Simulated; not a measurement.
# Lattice dynamics of BeSe (F-43m)

Aim: the vibrations of BeSe (F-43m), their spectra, and whether the structure is stable.

Method: DFT LDA, scalar-relativistic, plane waves, PAW; PAW set soft_1.

Most raw output is cut from this account.

The database entry behind the starting cell differs from later determinations by our own check (about 1.3 % short), so it need not match the best structure at ambient conditions.

### Step 1. Set-up

It takes space group F-43m (No. 216, cubic). Conventional cell: a = 5.070 Å, b = 5.070 Å, c = 5.070 Å, α = 90.00°, β = 90.00°, γ = 90.00°. Nearest to Be lie 4 Se at 2.20 Å. Nearest to Se lie 4 Be at 2.20 Å. Farther neighbours and most contacts between anions are not listed.

### Step 2. Bringing the structure to rest

Harmonic phonons are second derivatives at a point where the forces vanish, and they are wanted at zero stress, so atoms and cell are relaxed first.

Contents of input.yaml:

```yaml
crystal:
  lattice:
    - [0.0, 2.535, 2.535]
    - [2.535, 0.0, 2.535]
    - [2.535, 2.535, 0.0]
  atoms:
    - { symbol: Be, position: [0.0, 0.0, 0.0] }
    - { symbol: Se, position: [0.25, 0.25, 0.25] }
kpoints:
  mp_grid: { grid: [10, 10, 10] }
hamiltonian:
  xc: lda
  pseudopotentials: { kind: paw, paw: { folder: soft_1 }, xc_functional: pbe }
scf:
  occupations: { method: gaussian, width: 0.02 }
output:
  forces: true
  stress: true
  eigenvalues: true
relax:
  adjacent_minimum: "off"
  f_tol: 0.005
  max_steps: 80
  cell: { stress_tol: 0.05 }
```

Launch:

```bash
$ dft run input.yaml --threads 4 --pin off --max-ram 10240MiB --backend cpu --events-out ev --progress --plain --runs-dir out
```

Run time: 1.8 s. Hardware: 4 threads of AMD EPYC 7R13 (Zen 3), shared host; peak memory 0.4 GiB.

Relaxation path:

```csv
step,energy less that of the first step (eV),largest force component (eV/Å),pressure (GPa),volume (Å³)
1,0.0000,0.0000,0.57,32.58
2,-0.0003,0.0000,0.13,32.75
3,-0.0004,0.0000,0.00,32.80
4*,-0.0004,0.0000,0.00,32.80
```

Relaxation steps marked * repeat the geometry before them on a plane-wave basis chosen anew for their cell, so energy and pressure can jump there.

The run keeps the 24 symmetry operations that it works with, so distortions that break them were not tested.

```csv
"conventional cell, symmetrised",before,after,change
a (Å),5.070,5.081,+0.2 %
b (Å),5.070,5.081,+0.2 %
c (Å),5.070,5.081,+0.2 %
volume (Å³/atom),16.29,16.40,+0.7 %
```

Final coordinates:

```xyz
2
Lattice="0.0000 2.5406 2.5406 2.5406 0.0000 2.5406 2.5406 2.5406 0.0000" Properties=species:S:1:pos:R:3 pbc="T T T"
Be    0.0000    0.0000    0.0000
Se    1.2703    1.2703    1.2703
```

Numbers from this step:

- pressure: 0.001123 GPa
- gap on the k-mesh: 2.403 eV
- volume per atom: 16.40 Å³
- direct gap on mesh: 4.437 eV

In this step the volume went from 16.29 to 16.40 Å³/atom.

### Step 3. Tight relaxation

Phonons need a cell at rest on their own settings, so the relaxation is repeated with tight tolerances on forces and stress on the k mesh and occupations of the first response run.

input.yaml, the sections that differ from step 2:

```yaml
crystal:
  lattice:
    - [0.0, 2.5406215856, 2.5406215856]
    - [2.5406215856, 0.0, 2.5406215856]
    - [2.5406215856, 2.5406215856, 0.0]
  atoms:
    - { symbol: Be, position: [0.0, 0.0, 0.0] }
    - { symbol: Se, position: [0.25, 0.25, 0.25] }
kpoints:
  mp_grid: { grid: [12, 12, 12] }
scf:
  occupations: { method: fixed }
relax:
  adjacent_minimum: "off"
  f_tol: 0.001
  max_steps: 60
  cell: { stress_tol: 0.01 }
# hamiltonian, output: as in step 2
```

The job ended after 1.4 s (4 threads; peak memory 0.4 GiB).

Little changed from the start: no atom moved by 0.005 Å and no cell edge by 0.1 %.

This step gave:

```yaml
pressure: 6.10e-4 GPa
```

The forces vanish by symmetry and the pressure is 0.001 GPa, within the tolerances set. The cell now holds 16.40 Å³/atom.

### Step 4. Zone-centre response

The zone centre comes first: it holds the modes that light can see, as far as symmetry allows. The response to a homogeneous field gives the Born charges and the dielectric tensor.

input.yaml: that of step 3 with these lines changed.

```diff
@@ -16,9 +16,6 @@
 output:
-  forces: true
-  stress: true
   eigenvalues: true
-relax:
-  adjacent_minimum: "off"
-  f_tol: 0.001
-  max_steps: 60
-  cell: { stress_tol: 0.01 }
+phonons:
+  method: dfpt
+  dielectric: true
+  rigid_motions: translations
```

The job ended after 18 s (4 threads; peak memory 0.78 GiB).

Numbers from this step:

```
sum-rule residual before enforcement                    : 2.09e-4 eV/Å²
miss of the charge sum rule                             : 1.95e-4 e
estimated error of the dielectric tensor                : 0.01587
estimated error of the Born charges                     : 0.01663 e
point group                                             : -43m
highest optical mode at the zone centre (no LO-TO term) : 522.0 cm⁻¹
lowest optical zone-centre mode                         : 522.0 cm⁻¹
mean high-frequency dielectric constant                 : 6.114
largest Born charge (third of the trace)                : 1.484 e
mean static dielectric constant                         : 7.613
top of the zone-centre spectrum with the field          : 582.5 cm⁻¹
```

Without the LO-TO term. Patterns of degenerate modes are one choice out of their space. Modes at Γ, with each element's share of the kinetic energy:

```csv
mode,frequency (cm⁻¹),symmetry,Be %,Se %
1,0.0,acoustic,10,90
2,0.0,acoustic,10,90
3,0.0,acoustic,10,90
4,522.0,T2,90,10
5,522.0,T2,90,10
6,522.0,T2,90,10
```

Displacements in mode 5 (522.0 cm⁻¹), the largest set to 1:
```
Be1  0.00  0.00  1.00
Se2  0.00  0.00 -0.11
```

Optical modes at the zone centre, without and with the macroscopic field of the longitudinal modes; each column is sorted by frequency, so a row need not hold one and the same mode. Modes with and without the field, by row:

```csv
rank among optical modes,no field (cm⁻¹),"q along (1, 0, 0) (cm⁻¹)"
1,522,522
2,522,522
3,522,582.5
```

Born charge (rows field, columns displacement) (e), principal values of the symmetric part by kind of site:

```csv
atom,atoms with these values,low,middle,high,mean
Be1,1,1.48,1.48,1.48,1.48
Se2,1,-1.48,-1.48,-1.48,-1.48
```

In full for Se2:

```
-1.48  0.00  0.00
 0.00 -1.48  0.00
 0.00  0.00 -1.48
```

High-frequency dielectric tensor:

```
6.11 0.00 0.00
0.00 6.11 0.00
0.00 0.00 6.11
```

Static dielectric tensor (ions relaxed, fixed cell):

```
7.61 0.00 0.00
0.00 7.61 0.00
0.00 0.00 7.61
```

Transverse modes. Infrared lines, with heights relative to the strongest:

```csv
position (cm⁻¹),label,relative intensity
522,T2,100
```

Before it was imposed, the acoustic sum rule was missed by 2.1e-4 eV/Å² and the charge sum rule by 2.0e-4 e. Small misses are needed for a sound result but don't prove that mesh and cutoff are converged. The lowest optical mode is real, 522 cm⁻¹.

### Step 5. The dispersion

Stability and thermal properties need the whole zone. Linear response on a 4×4×4 q mesh gives force constants as far as a supercell of that size would, and the tensors from the zone-centre run are typed in so that the long-range dipole term is interpolated apart.

input.yaml, the sections that differ from step 4:

```yaml
phonons:
  method: dfpt
  qmesh: [4, 4, 4]
  temperatures: { t_max: 1000, t_step: 50 }
  qpath:
    path:
      - [[0.0, 0.0, 0.0], [-0.5, -0.5, 0.0], [-0.375, -0.375, 0.25]]
      - [[-0.375, 0.0, 0.375], [0.0, 0.0, 0.0], [0.0, 0.0, 0.5], [-0.5, -0.25, 0.25], [-0.5, -0.5, 0.0]]
    npoints: 10
  non_analytic_term:
    high_frequency_dielectric_tensor: [[6.114, 0.0, 0.0], [0.0, 6.114, 0.0], [0.0, 0.0, 6.114]]
    born_effective_charges:
      - { species: Be, tensor: [[1.4841, 0.0, 0.0], [0.0, 1.4841, 0.0], [0.0, 0.0, 1.4841]] }
      - { species: Se, tensor: [[-1.4841, 0.0, 0.0], [0.0, -1.4841, 0.0], [0.0, 0.0, -1.4841]] }
    source: "zone-centre run at this cell"
# crystal, kpoints, hamiltonian, scf, output: as in step 4
```

Run time: 1.8 min. Hardware: 4 threads; peak memory 1.9 GiB; 6.5 min of CPU time.

Numbers from this step:

```
sum-rule residual before enforcement                       : 2.10e-4 eV/Å²
lowest frequency on the path                               : 0 cm⁻¹
highest frequency on the path or at a solved wavevector    : 622.1 cm⁻¹
mean frequency                                             : 336.5 cm⁻¹
Debye temperature (second moment)                          : 719 K
logarithmic mean frequency                                 : 272.8 cm⁻¹
lowest mode on the q mesh (acoustic modes at Γ apart)      : 77.54 cm⁻¹
zero-point energy per atom                                 : 62.59 meV
heat capacity at 300 K                                     : 19.48 J/(mol atoms K)
vibrational entropy at 300 K                               : 21.37 J/(mol atoms K)
edges of the widest gap between branches, on path and mesh : 223.5, 479.2 cm⁻¹
```

Frequencies (cm⁻¹) solved at each irreducible wavevector; negative means imaginary. Frequencies by wavevector, by row:

```csv
q in reciprocal lattice units,star,mode 1,mode 2,mode 3,mode 4,mode 5,mode 6
0 0 0,1,0,0,0,522,522,522
0 0 0.25,8,77.5,77.5,159.9,512.3,512.3,580.5
0 0 -0.5,4,99.2,99.2,222,510.2,510.2,579.8
0 0.25 0.25,6,107.5,107.5,161.9,494.5,494.5,599.1
0 0.25 -0.5,24,125.6,159.7,204.8,490.7,498.1,573
0 0.25 -0.25,12,111.9,157.8,189.9,501.8,510,551.8
0 -0.5 -0.5,3,139.1,139.1,223.5,479.2,479.2,622
0.25 -0.5 -0.25,6,163.6,174.7,198.3,480.2,515.6,543.8
```

Interpolated from a 4×4×4 q mesh, with the LO-TO term (at Γ the limit along the path; where Γ stands inside the path, tables give the limit on arrival). The phonon branches at the labelled points (cm⁻¹):

```csv
point,branch 1,branch 2,branch 3,branch 4,branch 5,branch 6
Γ,0,0,0,522,522,582
halfway,108,108,162,494,494,599
X,139,139,224,479,479,622
halfway,138,153,219,481,481,607
U,134,178,207,487,487,576
jump to K,134,178,207,487,487,576
halfway,91,127,166,509,514,564
Γ,0,0,0,522,522,582
halfway,78,78,160,512,512,580
L,99,99,222,510,510,580
halfway,126,154,210,492,513,553
W,164,175,198,480,516,544
halfway,151,153,215,480,488,593
X,139,139,224,479,479,622
```

The phonon density of states has structure finer than the step of the table below, so its rows give means over 25 cm⁻¹, whole bins alone (the curve runs from 2.5 to 622 cm⁻¹). Peaks (cm⁻¹: height): 137.5: 0.0348, 202.5: 0.0408, 482.5: 0.0552, 512.5: 0.0969, 577.5: 0.0257.

Tetrahedra on a 24×24×24 mesh, mean over bins of 5 cm-1. Interpolated from a 4×4×4 q mesh. The phonon density of states by wavenumber; means over each step:

wavenumber (cm⁻¹), phonon density of states (1/cm⁻¹/cell) and a bar:
```
       25     0.0004 
       50     0.0018 #
       75     0.0051 ###
      100     0.0166 ##########
      125     0.0274 ################
      150     0.0238 ##############
      175     0.0150 #########
      200     0.0247 ##############
      225     0.0050 ###
      250     0.0000 
      275     0.0000 
      300     0.0000 
      325     0.0000 
      350     0.0000 
      375     0.0000 
      400     0.0000 
      425     0.0000 
      450     0.0000 
      475     0.0165 ##########
      500     0.0513 ##############################
      525     0.0122 #######
      550     0.0121 #######
      575     0.0214 #############
      600     0.0059 ###
```

The partial phonon density of states has structure finer than the step of the table below, so its rows give means over 25 cm⁻¹, whole bins alone (the curve runs from -10 to 650 cm⁻¹). Peaks (cm⁻¹: height): Be 509.1: 0.0601, 575.6: 0.0226; Se 135.3: 0.0289, 201.8: 0.0317, 509.1: 0.00501.

Phonopy on the run's constants, 19x19x19 mesh, Gaussian sigma 4.7 cm-1. Interpolated from a 4×4×4 q mesh. Table of partial phonon density of states by wavenumber; means over each step; values in 1/cm⁻¹/cell:

```csv
wavenumber (cm⁻¹),Be,Se
25,5.0e-5,4.2e-4
50,1.9e-4,0.00171
75,4.9e-4,0.00477
100,0.00142,0.0152
125,0.00209,0.0249
150,0.00161,0.0222
175,8.4e-4,0.0145
200,3.8e-4,0.0232
225,5.1e-5,0.00604
250,0,1.0e-6
275,0,0
300,0,0
325,0,0
350,0,0
375,0,0
400,0,0
425,0,0
450,1.3e-6,0
475,0.0152,0.00129
500,0.0455,0.00376
525,0.0132,0.00113
550,0.0120,1.7e-4
575,0.0201,6.0e-4
600,0.00615,1.6e-4
625,7.6e-4,3.8e-6
```

Second derivatives of the energy by pair, one row for each kind of neighbour of each atom listed. Each entry sums the pair over the periodic images of the supercell that the q mesh stands for, and in a polar crystal it holds the long-range dipole part too. Force constants by pair, by row:

```csv
atom,neighbour,distance (Å),third of the trace (eV/Å²),along the pair's line (eV/Å²)
Be1,itself,0,8.661,–
Be1,Se,2.2,-2.107,-4.691
Be1,Be,3.593,0.006,-0.4666
Be1,Se,4.213,-0.0066,0.0832
Be1,Be,5.081,-0.0118,-0.057
Be1,Se,5.537,0.0096,0.1271
Be1,Be,6.223,-0.0226,-0.0671
Be1,Se,6.601,0.008,0.0252
Be1,Se,6.601,0.0016,0.0205
Se2,itself,0,11.12,–
Se2,Be,2.2,-2.107,-4.691
Se2,Se,3.593,-0.2107,-0.8645
Se2,Be,4.213,-0.0066,0.0832
Se2,Se,5.081,4.00e-4,-0.0228
Se2,Be,5.537,0.0096,0.1271
Se2,Se,6.223,-0.0055,-0.0288
Se2,Be,6.601,0.008,0.0252
Se2,Be,6.601,0.0016,0.0205
```

Harmonic thermodynamic functions per atom, from the density of states. Interpolated from a 4×4×4 q mesh. Thermodynamic functions, by row:

```csv
T (K),F_vib (meV/atom),S (J/mol-atom/K),C_V (J/mol-atom/K)
0,62.59,0,0
50,62.39,1.461,3.724
100,60.53,5.832,8.977
200,50.03,14.23,15.58
300,31.47,21.37,19.48
400,6.17,27.28,21.5
500,-24.73,32.21,22.62
600,-60.34,36.4,23.28
700,-99.98,40.02,23.7
800,-143.1,43.2,23.98
900,-189.4,46.04,24.17
1000,-238.5,48.59,24.31
```

Harmonic mean-square displacement, third of the trace. Interpolated from a 4×4×4 q mesh. Mean square displacements, by row:

```csv
T (K),Be1 U_eq (Å²),Se2 U_eq (Å²)
0,0.00431,0.00151
100,0.00494,0.00228
300,0.008,0.00561
600,0.014,0.01096
```

Symmetry leaves 8 wavevectors to solve. The lowest mode among them, the acoustic zeros apart, lies at q = (0, 0, 0.25) and is real, 77.5 cm⁻¹.

### Step 6. Finite displacements in a supercell

Finite displacements in a 2×2×2 supercell give force constants from forces alone. They are exact at the wavevectors that the supercell holds, where they check the linear-response result.

input.yaml: that of step 5 with these lines changed.

```diff
@@ -18,4 +18,4 @@
 phonons:
-  method: dfpt
-  qmesh: [4, 4, 4]
+  method: fd
+  supercell: [2, 2, 2]
   temperatures: { t_max: 1000, t_step: 50 }
```

Run time: 35 s. Hardware: 4 threads; peak memory 1.2 GiB; 2.3 min of CPU time.

Numbers from this step:

```
atoms in the supercell                                  : 16
sum-rule residual before enforcement                    : 5.02e-4 eV/Å²
highest optical mode at the zone centre (no LO-TO term) : 522 cm⁻¹
lowest optical zone-centre mode                         : 522 cm⁻¹
```

Interpolated from a 2×2×2 supercell, rough between the solved points, with the LO-TO term (at Γ the limit along the path; where Γ stands inside the path, tables give the limit on arrival). The phonon branches at the labelled points (cm⁻¹):

```csv
point,branch 1,branch 2,branch 3,branch 4,branch 5,branch 6
Γ,0,0,0,522,522,582
halfway,95,95,162,502,502,602
X,139,139,224,479,479,622
halfway,136,152,220,482,488,612
U,129,173,210,490,511,586
jump to K,129,173,210,490,511,586
halfway,80,118,167,515,516,577
Γ,0,0,0,522,522,582
halfway,70,70,158,516,516,581
L,99,99,222,510,510,580
halfway,118,151,213,499,531,564
W,157,162,206,482,547,557
halfway,148,150,216,481,501,602
X,139,139,224,479,479,622
```

The phonon density of states has structure finer than the step of the table below, so its rows give means over 20 cm⁻¹, whole bins alone (the curve runs from 2.5 to 622 cm⁻¹). Peaks (cm⁻¹: height): 137.5: 0.0273, 207.5: 0.0515, 512.5: 0.0622, 582.5: 0.0341.

Tetrahedra on a 22×22×22 mesh, mean over bins of 5 cm-1. Interpolated from a 2×2×2 supercell, rough between the solved points. Phonon density of states against wavenumber; means over each step:

```csv
wavenumber (cm⁻¹),phonon density of states (1/cm⁻¹/cell)
20,4.2e-4
40,0.00173
60,0.00427
80,0.00917
100,0.0208
120,0.0262
140,0.0239
160,0.0181
180,0.00874
200,0.0230
220,0.0136
240,0
260,0
280,0
300,0
320,0
340,0
360,0
380,0
400,0
420,0
440,0
460,0
480,0.0125
500,0.0402
520,0.0402
540,0.00716
560,0.0113
580,0.0264
600,0.00998
```

At Γ the two methods differ by at most 0.0 cm⁻¹.

### Step 7. Outcome

| Property | Result |
| --- | --- |
| space group after relaxation (within 0.01 Å) | F-43m |
| volume per atom | 16.4 Å³ |
| gap on the k-mesh | 2.40 eV |
| highest optical mode at the zone centre (no LO-TO term) | 522 cm⁻¹ |
| top of the zone-centre spectrum with the field | 582 cm⁻¹ |
| lowest optical zone-centre mode | 522 cm⁻¹ |
| mean high-frequency dielectric constant | 6.11 |
| mean static dielectric constant | 7.61 |
| largest Born charge (third of the trace) | 1.48 e |
| lowest mode on the q mesh (acoustic modes at Γ apart) | 77.5 cm⁻¹ |
| highest frequency on the path or at a solved wavevector | 622 cm⁻¹ |
| zero-point energy per atom | 62.6 meV |
| heat capacity at 300 K | 19.5 J/(mol atoms K) |
| vibrational entropy at 300 K | 21.4 J/(mol atoms K) |
| Debye temperature (second moment) | 719 K |
| imaginary modes on the 4×4×4 q mesh | none |

The structure is a minimum as far as tested: no mode is imaginary at the 8 irreducible wavevectors of the 4×4×4 mesh, and the softest away from the acoustic zeros lies at 78 cm⁻¹. Without the field, the optical modes at Γ form one degenerate level at 522 cm⁻¹. The highest mode in this list at Γ, 522.0 cm⁻¹, is mostly motion of Be (90 % of the kinetic energy). With the macroscopic field of the longitudinal modes the top of the zone-centre spectrum lies at 582 cm⁻¹, against 522 cm⁻¹ without it. Lattice motion raises the mean dielectric constant from 6.114 to 7.613. The strongest infrared line is at 522 cm⁻¹. On the path and the mesh, the widest gap between branches runs from 224 to 479 cm⁻¹. Finite displacements and linear response differ by 0.0 cm⁻¹ in the highest zone-centre mode. The program warns that the interpolation holds no quadrupole term, so branches close to Γ can be off in this crystal. The PAW files were made for PBE and serve the other functionals too. These are harmonic frequencies at zero temperature: anharmonic shifts, linewidths and thermal expansion are left out.

[Logs are printed without paths, hosts, clocks, repeated set-up lines and the standing remarks that a program may print on its own settings, such as how far it seeks lower states.]

[Hosts, paths, dates, database ids (printed as entryN), source tags and the programs' standing remarks are cut or masked in the printed files.]
